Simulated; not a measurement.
# Angle-resolved view of monolayer ZnBr2, part 2 of 3

How far below the vacuum do the levels of monolayer ZnBr2 lie, and where along the normal do they sit?

DFT, r2SCAN, plane-wave PAW, default files, scalar-relativistic.

So far, ionisation potential, upper face (eV): step 3 (relaxing the atoms) 7.37.

## (4) Layer-resolved bands, DOS and potential

The main run: bands along the zone's path, the projected DOS and the planar potential.

input.yaml reads:

```yaml
crystal:
  lattice:
    - [3.724108952, 0.2617888849, 0.0]
    - [1.6250127649, 3.3610793535, 0.0]
    - [0.0, 0.0, 17.8991537227]
  atoms:
    - { symbol: Br, position: [0.4692864913, 0.4692864913, 0.5824484539] }
    - { symbol: Zn, position: [0.803720613, 0.803720613, 0.5] }
    - { symbol: Br, position: [0.1381547347, 0.1381547347, 0.4175515461] }
kpoints:
  mp_grid: { grid: [8, 8, 1] }
scf:
  occupations: { method: fermi_dirac, width: 0.02 }
  n_extra_bands: 8
hamiltonian:
  xc: r2scan
  pseudopotentials: { kind: paw }
output:
  forces: true
  write_potential: true
  volumetric_format: []
  efg: { contact_densities: true }
  dos:
    projected: true
    de: 0.05
    e_range: [-30, 12]
    method: { smearing: { sigma: 0.12, scheme: gaussian } }
  eigenstates:
    kpoints:
      - [0.5, 0.0, 0.0]
      - [0.45833333, 0.0, 0.0]
      - [0.41666667, 0.0, 0.0]
      - [0.375, 0.0, 0.0]
      - [0.33333333, 0.0, 0.0]
      - [0.29166667, 0.0, 0.0]
      # [... 38 more points ...]
      - [0.04545455, -0.04545455, 0.0]
      - [0.02272727, -0.02272727, 0.0]
    e_range: [-8.0, 6.0]
    unfold:
      supercell_matrix: [[1, 0, 0], [0, 1, 0], [0, 0, 1]]
      layers:
        axis: 3
        edges: [0.19554, 0.439261, 0.459507, 0.540493, 0.560739, 0.80446]
```

The run is started by

```sh
dft run input.yaml --threads 2 --pin off --max-ram 4096MiB --backend cpu --events-out ev --progress --plain --runs-dir out
```

Numbers of over 12 decimals in the logs are rounded to 6 here.

Output:

```text
[...]
Crystal: 3 atoms, lattice volume = 216.430 Å³
Basis set: ecut = 500 eV, 5481 PW (Γ), exchange–correlation on 120×120×540 points (64 copies of the dense FFT grid, shifted against one another)
Bands: 21, of which v1, the nominal top of the filled ones, is band 13 counted from 1 (12 counted from 0)
Symmetry: 4 space group operations
[...]
k-points: 21 of 64
[...]
SCF iter   1: F=—  HF=-8914.282561 eV  |F-HF|=—  |Δ(HF+E_count)|=         —  Δρ=6.22e-3  dr2=4.71e-2  dr2_τ=6.62e-3  ethr=1.77e-3  ⟨swp⟩=9.3  Hψ=3104  notcnv=0  defer=1
[...]
SCF iter   7: F=-8914.285450 eV  HF=-8914.285450 eV  |F-HF|=3.00e-9  |Δ(HF+E_count)|=   5.96e-8  Δρ=3.49e-6  dr2=2.25e-8  dr2_τ=1.16e-9  ethr=3.85e-10  ⟨swp⟩=18.0  Hψ=4086  notcnv=0
SCF 1 converged in 7 iterations: F = -8914.285450 eV  dr2 = 2.25e-8
[...]
NSCF: frozen V_eff on 46 k-points
[...]
SCF converged after 7 iterations
Free energy (F): -8914.285450 eV
[...]
Internal energy: -8914.285450 eV  (E = F + TS)
E sigma→0 (E₀):  -8914.285450 eV
Fermi energy:    -1.612725 eV
[...]
--- Forces (eV/Å), atoms counted from 1 ---
  atom   1  Br     0.01183309     0.00801435     0.02520264
  atom   2  Zn     0.00000000    -0.00000000     0.00000000
  atom   3  Br    -0.01183309    -0.00801435    -0.02520264
  max |Σ_I F_I| component: 3.47e-18 eV/Å
[...]
atom   1  Br V_zz =    -4.866132   η = 0.1466   by run symmetry: allowed
            electrostatic potential = -4898.817807 V   contact ρ = 293002.056969 e/Å³
  atom   2  Zn V_zz =    -0.133212   η = 0.8974   by run symmetry: allowed
            electrostatic potential = -3932.951508 V   contact ρ = 166435.553023 e/Å³
  atom   3  Br V_zz =    -4.866132   η = 0.1466   by run symmetry: allowed
            electrostatic potential = -4898.817807 V   contact ρ = 293002.056969 e/Å³
--- Band table (eV; the first three rows and the last of 21) ---
  k-point 0: bands = [... 9 lower, -3.9924, -3.9555, -3.6920, -3.6840, 0.7200, 2.6351, 3.6868, 3.8828, ... 4 higher]
  k-point 1: bands = [... 9 lower, -4.4518, -4.2326, -4.1440, -3.6570, 1.2060, 3.2682, 3.7784, 4.0575, ... 4 higher]
  k-point 2: bands = [... 9 lower, -5.0026, -4.7038, -4.2920, -3.7227, 1.3404, 3.4066, 4.4730, 4.5832, ... 4 higher]
  k-point 20: bands = [... 9 lower, -5.3542, -5.2848, -4.1525, -3.8849, 0.4067, 3.3967, 4.8142, 5.0316, ... 4 higher]
```

The job ended after 16 s (2 threads of Arm Neoverse V2, shared host; peak memory 0.99 GiB; 32 s of CPU time).

Numbers from this step:

```yaml
free_energy: -8914.2855 eV
fermi_energy: -1.613 eV
gap_on_the_k_mesh: 4.064 eV
share_of_occupied_states_in_no_projected_shell: 0.0077 of the occupied states in the window
ionisation_potential_upper_face: 7.356 eV
upper_vacuum_level_less_the_lowest_empty_level_kohn_sham_affinity: 3.292 eV
ionisation_potential_lower_face: 7.356 eV
```

A(k,E), total over k along the path and E. Zero: valence-band maximum.

Ten even steps from '0' (0.01 eV⁻¹) to '9' (5.65 eV⁻¹), each cell a mean:
```
000013444420000001000000124444
111122211221111110000000000111
000000121000000000000000000012
000000000000000000000000000000
000122000121100000011112211100
111000122100111011100000000012
100000000000001110000000000000
000000000000000000000000000000
000000000000000000000000000000
000000000000000000000000000000
000000000000000000000000000000
000000000000000000000000000000
111122344222111110000000001234
333335656643333334333332345565
112343322344211110111122323422
433221000021234443210121133000
000110000001100001233322320000
012100000000110001233322100000
221122222222112222100001122222
221000000000122222222222100000
111111111111111111111111111111
999998888899999999999999999888
```
Columns: k along the path (Å⁻¹) from 0 to 3.62 (not evenly spaced); rows upwards: E (eV) from -5.66 to 7.74.

A(k,E), top over k along the path and E. Zero: valence-band maximum.

Ten even steps from '0' (0.00 eV⁻¹) to '9' (1.26 eV⁻¹), each cell a mean:
```
011114444431100012000000145544
221223211322222210000000000221
000000122000000000000000000012
000000000000000000000000000000
000122100121100000112222211200
111000122100111012100000000012
100000000000001110000000000000
000000000000000000000000000000
000000000000000000000000000000
000000000000000000000000000000
000000000000000000000000000000
000000000000000000000000000000
222333576433222210000000112467
544448989964445556555544578798
113465433566421111111224434733
554332000022455555310132144100
000210000002100001345433420000
012100000000221001245433100000
321222222222112332100001122222
221000000000122222222221100000
000000000000000000000000000000
110000000000001111111110000000
```
Columns: k along the path (Å⁻¹) from 0 to 3.62 (not evenly spaced); rows upwards: E (eV) from -5.66 to 7.74.

A(k,E), middle over k along the path and E. Zero: valence-band maximum.

Ten even steps from '0' (0.00 eV⁻¹) to '9' (5.13 eV⁻¹), each cell a mean:
```
000000000000000000000000000000
000000000000000000000000000000
000000000000000000000000000000
000000000000000000000000000000
000000000000000000000000000000
000000000000000000000000000000
000000000000000000000000000000
000000000000000000000000000000
000000000000000000000000000000
000000000000000000000000000000
000000000000000000000000000000
000000000000000000000000000000
000000000000000000000000000000
000000000000000000000000000000
000000000000000000000000000000
000000000000000000000000000000
000000000000000000000000000000
000000000000000000001100000000
000001111100000000000000000111
110000000000011111111110000000
111111111111111111111111111111
999999888999999999999999999988
```
Columns: k along the path (Å⁻¹) from 0 to 3.62 (not evenly spaced); rows upwards: E (eV) from -5.66 to 7.74.

Peaks of A(k,E) at the labelled points: for each region the eleven nearest the zero at most, each over 6 % of that point's highest, and the highest may be left out; weight and spread sum the levels within three half widths or 0.3 eV, so near peaks share levels. Peaks of the spectral function, the first 40 of 94 rows:

```tsv
point	weight on	E (eV)	A (1/eV)	weight near the peak	rms spread of levels (eV)
S	total	-5.62	6.048	5	0.157
S	total	-5.34	5.91	5	0.157
S	total	-4.18	2.377	1	0
S	total	-3.48	2.313	1	0
S	total	-1.66	3.654	2	0.066
S	total	-0.48	2.716	2	0.137
S	total	-0.24	2.695	2	0.137
S	total	4.08	2.139	1	0
S	total	7.08	2.126	1	0
S	top	-4.18	0.485	0.21	0
S	top	-3.48	0.713	0.32	0
S	top	-1.66	1.155	0.635	0.066
S	top	-0.46	0.822	0.658	0.136
S	top	-0.22	0.954	0.658	0.136
S	top	4.08	0.494	0.231	0
S	top	7.08	0.601	0.283	0
S	middle	-5.62	5.342	4.541	0.157
S	middle	-5.34	5.492	4.541	0.157
S	middle	-4.18	1.085	0.44	0
S	middle	-3.48	0.513	0.193	0
S	middle	-1.7	0.757	0.403	0.065
S	middle	-0.48	0.644	0.382	0.127
S	middle	4.08	0.85	0.398	0
S	middle	7.08	0.518	0.243	0
Γ	total	-5.42	5.798	5	0.143
Γ	total	-3.56	2.203	1	0
Γ	total	-0.9	2.521	1	0
Γ	total	-0.3	5.274	4	0.144
Γ	total	-0.06	5.27	4	0.144
Γ	total	4.38	2.154	1	0
Γ	total	6.28	2.209	1	0
Γ	total	7.38	3.051	2	0.098
Γ	total	7.5	3.041	2	0.098
Γ	top	-3.56	0.501	0.232	0
Γ	top	-0.9	0.786	0.304	0
Γ	top	-0.3	1.923	1.447	0.144
Γ	top	-0.06	1.873	1.447	0.144
Γ	top	4.38	0.501	0.232	0
Γ	top	6.28	0.632	0.289	0
Γ	top	7.52	0.834	0.489	0.093
```

The DOS has structure finer than the step of the table below, so its rows give means over 1 eV, whole bins alone (the curve runs from -16.5 to 9.27 eV). Peaks (eV: height): total -13.8: 9.14, -5.4: 22.9, -1.7: 4.89, -0.5: 7.81; Br 4p -4.1: 2.15, -2.6: 2.25, -1.7: 4.66, -0.5: 7.38; Zn 3d -5.4: 22.1; Zn 4s -4.1: 0.985, 4.5: 1.22, 4.9: 2.17; Zn 4p* 7.1: 1.96, 7.7: 4.54, 8.3: 4.48, 9.2: 4.77.

* holds the states left over by the projection beside any projected weight of its own. The DOS by E, zero at the valence-band maximum; means over each step; values in states/eV/cell:

```tsv
E (eV)	total	Br 4p	Zn 3d	Zn 4s	Zn 4p*	Br 4s
-16	0	0	0	0	0	0
-15	0.294	0.00309	7.9e-5	0.0590	0	0.232
-14	3.70	0.0257	0.0379	0.116	0	3.51
-13	0.00462	9.7e-6	9.1e-5	2.5e-5	0	0.00449
-12	0	0	0	0	0	0
-11	0	0	0	0	0	0
-10	0	0	0	0	0	0
-9	0	0	0	0	0	0
-8	0	0	0	0	0	0
-7	0	0	0	0	0	0
-6	5.05	0.320	4.68	0.0239	0.00615	0.0183
-5	4.95	0.134	4.78	0.0110	0.00319	0.0184
-4	1.94	1.20	0.164	0.465	0.0129	0.0919
-3	1.66	1.52	0.0618	0.0201	0.0434	0.0167
-2	2.62	2.48	0.0503	0.0108	0.0742	0.00759
-1	3.28	3.12	0.100	0.00672	0.0448	0.00478
0	2.50	2.37	0.114	0.00113	0.0147	0.00157
1	0	0	0	0	0	0
2	0	0	0	0	0	0
3	0	0	0	0	0	0
4	0.472	0.135	4.5e-4	0.270	0.0549	0.0113
5	1.53	0.469	7.9e-4	0.848	0.148	0.0620
6	0.0308	1.6e-4	0	1.8e-4	0.0303	1.1e-4
7	1.06	0.0184	1.1e-4	0.0221	1.01	0.00399
8	3.23	0.0507	3.1e-4	0.0256	3.15	0.00396
```

Simulated valence spectra by photon energy, shown to 13 eV, since a deeper line would dwarf them at some energies; the 100 % can be that line's tail at the edge; this run's widths, added to any smearing of the DOS itself: Gaussian 0.45 eV, Lorentzian 0.2 eV plus 0.05 an eV of depth. Intensity against binding energy, zero at the valence-band maximum; values in % of the maximum within 13 eV:

```tsv
binding energy (eV)	60 eV	600 eV	1486.7 eV	8047.8 eV
-1.0	0.361	0.608	1.37	2.84
-0.5	0.680	1.37	3.47	7.45
0.0	3.00	7.17	19.9	43.7
0.5	6.32	15.8	44.8	99.1
1.0	3.55	9.16	26.3	58.9
1.5	3.28	8.73	25.4	57.3
2.0	3.24	8.18	23.3	52.3
2.5	2.94	6.21	16.2	35.5
3.0	3.40	6.50	16.1	35.3
3.5	4.60	7.62	17.4	41.3
4.0	7.07	9.83	19.0	42.5
4.5	11.2	12.2	15.5	18.9
5.0	42.0	42.2	42.7	19.8
5.5	98.9	98.9	98.9	40.9
6.0	41.7	41.8	42.2	18.9
6.5	10.2	10.3	10.6	5.73
7.0	4.19	4.26	4.52	3.22
7.5	2.31	2.37	2.62	2.49
8.0	1.47	1.54	1.79	2.25
8.5	1.03	1.10	1.36	2.26
9.0	0.768	0.838	1.13	2.43
9.5	0.603	0.681	1.01	2.76
10.0	0.495	0.586	0.979	3.30
10.5	0.426	0.538	1.03	4.15
11.0	0.387	0.533	1.18	5.51
11.5	0.379	0.584	1.50	7.82
12.0	0.416	0.730	2.15	12.2
12.5	0.548	1.10	3.63	21.7
```

Maxima picked by a test of local sharpness, so broad peaks and shoulders can be missing; peaks within 0.45 eV of a curve's cut are left out. Valence peaks, by row:

```tsv
photon energy (eV)	binding energy (eV)	height (% of the maximum within 13 eV)	main shell	its share (%)
60	5.506	100	Zn 3d	99.56
60	0.5057	6.382	Br 4p	56.36
600	13.91	7.554	Br 4s	93.11
600	5.506	100	Zn 3d	98.49
600	1.706	9.301	Br 4p	85.16
600	0.5057	15.95	Br 4p	82.52
1487	13.91	28.02	Br 4s	97.04
1487	5.506	100	Zn 3d	95.03
1487	3.906	19.22	Br 4p	58.7
1487	1.706	27.05	Br 4p	94.2
1487	0.5057	45.18	Br 4p	93.75
8048	13.91	175.9	Br 4s	98.82
8048	5.506	41.35	Zn 3d	65.03
8048	3.806	45.22	Br 4p	59.64
8048	1.706	61.17	Br 4p	96.69
8048	0.5057	100	Br 4p	98.32
```

From the valence-band maximum. Planar mean, electrostatic potential against z:

z (Å), planar mean, electrostatic potential (eV) and a bar from the least value:
```
        0       7.36 ##############################
        1       7.36 ##############################
        2       7.36 ##############################
        3       7.36 ##############################
        4       7.35 ##############################
        5       7.34 ##############################
        6       6.95 #############################
        7      -2.38 ######
        8      -3.77 ###
        9      -4.01 ##
       10      -5.00 
       11      -0.39 ###########
       12       7.06 #############################
       13       7.35 ##############################
       14       7.36 ##############################
       15       7.36 ##############################
       16       7.36 ##############################
       17       7.36 ##############################
```

Shapes are the site's partial DOS without matrix elements, which overweights lines from ligand s bands. The intensity by emission energy less the core level's binding energy, zero at the valence-band maximum; read off at these points; values in % of the unpolarised maximum:

```tsv
emission energy less the core level's binding energy (eV)	Br K-beta valence	Br K-beta valence, E along x	Br K-beta valence, E along y	Br K-beta valence, E along z	Br L3-N1	Zn L-alpha
-16.0	1.50	1.47	1.47	1.56	20.9	0.312
-15.0	1.83	1.77	1.77	1.93	54.8	0.446
-14.0	2.17	2.11	2.10	2.29	99.7	0.726
-13.0	2.45	2.42	2.42	2.52	58.0	0.710
-12.0	2.84	2.84	2.84	2.84	21.6	0.768
-11.0	3.47	3.49	3.50	3.41	10.1	1.02
-10.0	4.42	4.48	4.48	4.30	5.83	1.51
-9.0	5.92	6.03	6.04	5.69	3.82	2.50
-8.0	8.44	8.65	8.67	7.99	2.79	4.95
-7.0	13.1	13.5	13.5	12.2	2.36	14.4
-6.0	21.3	22.1	22.2	19.6	2.81	70.8
-5.0	33.4	34.5	34.6	31.1	3.29	71.4
-4.0	51.4	52.5	52.5	49.2	4.66	16.3
-3.0	71.2	72.2	72.3	68.9	3.30	6.34
-2.0	90.3	90.0	90.1	90.9	1.73	3.69
-1.2	99.7	96.7	96.7	106	1.28	3.28
-1.1	99.9	96.6	96.6	107	1.24	3.35
-1.0	99.9	96.3	96.2	107	1.19	3.43
0.0	78.9	76.0	75.7	84.9	0.794	2.81
1.0	42.3	41.4	41.2	44.3	0.562	1.03
```

Window up to 9.3 eV. Shell moments, by row:

```tsv
element	shell	occupied states an atom	centre of occupied part (eV)	rms width of occupied part (eV)	centre up to the window's top (eV)	rms width up to the window's top (eV)
Br	4s	1.955	-13.57	2.014	-13.18	3.335
Br	4p	5.588	-1.81	1.556	-1.377	2.301
Zn	4s	0.7143	-6.502	4.516	0.5883	6.213
Zn	3d	9.993	-5.367	0.9722	-5.365	0.9853
Zn	4p*	0.1993	-2.111	1.225	7.949	1.857
```

The spectra weight each projected shell by its atomic cross section (Dirac–Hartree–Slater) and angular factor, for linear light with the analyser at 54.7° from the polarisation. Broadening, on top of any smearing of the DOS itself: a Gaussian of 0.45 eV and a Lorentzian of 0.2 eV plus 0.05 times the binding energy (full widths), Fermi edge at 20 K. Each atom is damped by exp[−depth/(λ cos θ)], θ = 0° from the normal, λ from the universal curve. Curves are cut 10 eV under the photon energy, above any shell that the free atom's threshold puts out of reach, or at the lower edge of the window: 16.6 eV at 60 eV, 16.6 eV at 600 eV, 16.6 eV at 1486.7 eV and 16.6 eV at 8047.8 eV. A star in tables and legends marks shells that hold the states left over by the projection (0.8 % of the filled ones), a stand-in for orbitals that the files don't project on. Dipole terms alone, which is rough above 3 keV; no background, satellites or final-state effects.

How the area divides among the shells (%):

```tsv
shell	60 eV	600 eV	1486.7 eV	8047.8 eV
Br 4s	3.7	8.0	18.8	53.2
Br 4p	6.5	19.3	37.7	38.7
Zn 4s	0.3	0.5	1.1	2.7
Zn 3d	89.6	72.2	42.3	5.3
```

Regions along c: top from 10.0 to 14.4 Å, middle from 8.2 to 9.7 Å.

States with weight above 0.08 nearest the zero at S of the zone, within the window kept, -5.7 to 8.0 eV (levels that the program groups as degenerate share a row):

```tsv
E (eV)	weight, total	weight, top	weight, middle
-5.50	1.00	0.04	0.88
-5.32	1.00	0.00	0.99
-5.31	1.00	0.01	0.93
-4.18	1.00	0.21	0.44
-3.47	1.00	0.32	0.19
-1.73	1.00	0.31	0.23
-1.60	1.00	0.33	0.17
-0.48	1.00	0.28	0.26
-0.21	1.00	0.37	0.12
4.09	1.00	0.23	0.40
```

States with weight above 0.08 nearest the zero at Γ of the zone, within the window kept, -5.7 to 8.0 eV (levels that the program groups as degenerate share a row):

```tsv
E (eV)	weight, total	weight, top	weight, middle
-5.61	1.00	0.03	0.89
-5.38	1.00	0.00	0.97
-5.38	1.00	0.00	0.96
-3.56	1.00	0.23	0.41
-0.91	1.00	0.30	0.20
-0.34	1.00	0.37	0.10
-0.30	1.00	0.37	0.09
-0.04	1.00	0.35	0.15
-0.03	1.00	0.35	0.15
4.38	1.00	0.23	0.32
```

States with weight above 0.08 nearest the zero at N of the zone, within the window kept, -5.7 to 8.0 eV (levels that the program groups as degenerate share a row):

```tsv
E (eV)	weight, total	weight, top	weight, middle
-5.50	1.00	0.04	0.88
-5.31	1.00	0.00	0.99
-5.31	1.00	0.01	0.93
-4.16	1.00	0.21	0.44
-3.48	1.00	0.32	0.19
-1.70	1.00	0.31	0.23
-1.63	1.00	0.33	0.17
-0.49	1.00	0.28	0.26
-0.23	1.00	0.37	0.12
4.06	1.00	0.23	0.40
```

States with weight above 0.08 nearest the zero at P of the zone, within the window kept, -5.7 to 8.0 eV (levels that the program groups as degenerate share a row):

```tsv
E (eV)	weight, total	weight, top	weight, middle
-5.50	1.00	0.04	0.88
-5.31	1.00	0.00	0.99
-5.31	1.00	0.01	0.93
-4.16	1.00	0.21	0.44
-3.48	1.00	0.32	0.19
-1.70	1.00	0.31	0.23
-1.63	1.00	0.33	0.17
-0.49	1.00	0.28	0.26
-0.23	1.00	0.37	0.12
4.06	1.00	0.23	0.40
```

The largest force component on a free atom is 0.025 eV/Å, so the atoms are at rest for these settings too.

(Part 2 of 3 ends here.)

[Logs are printed without paths, hosts, clocks, repeated set-up lines and the standing remarks that a program may print on its own settings, such as how far it seeks lower states.]

[Hosts, paths, dates, database ids (printed as entryN), source tags and the programs' standing remarks are cut or masked in the printed files.]

[Maps of the electrostatic potential energy from the program leave out the sawtooth potential of an applied field or a dipole correction, so their vacuum need not be flat; work functions include it.]
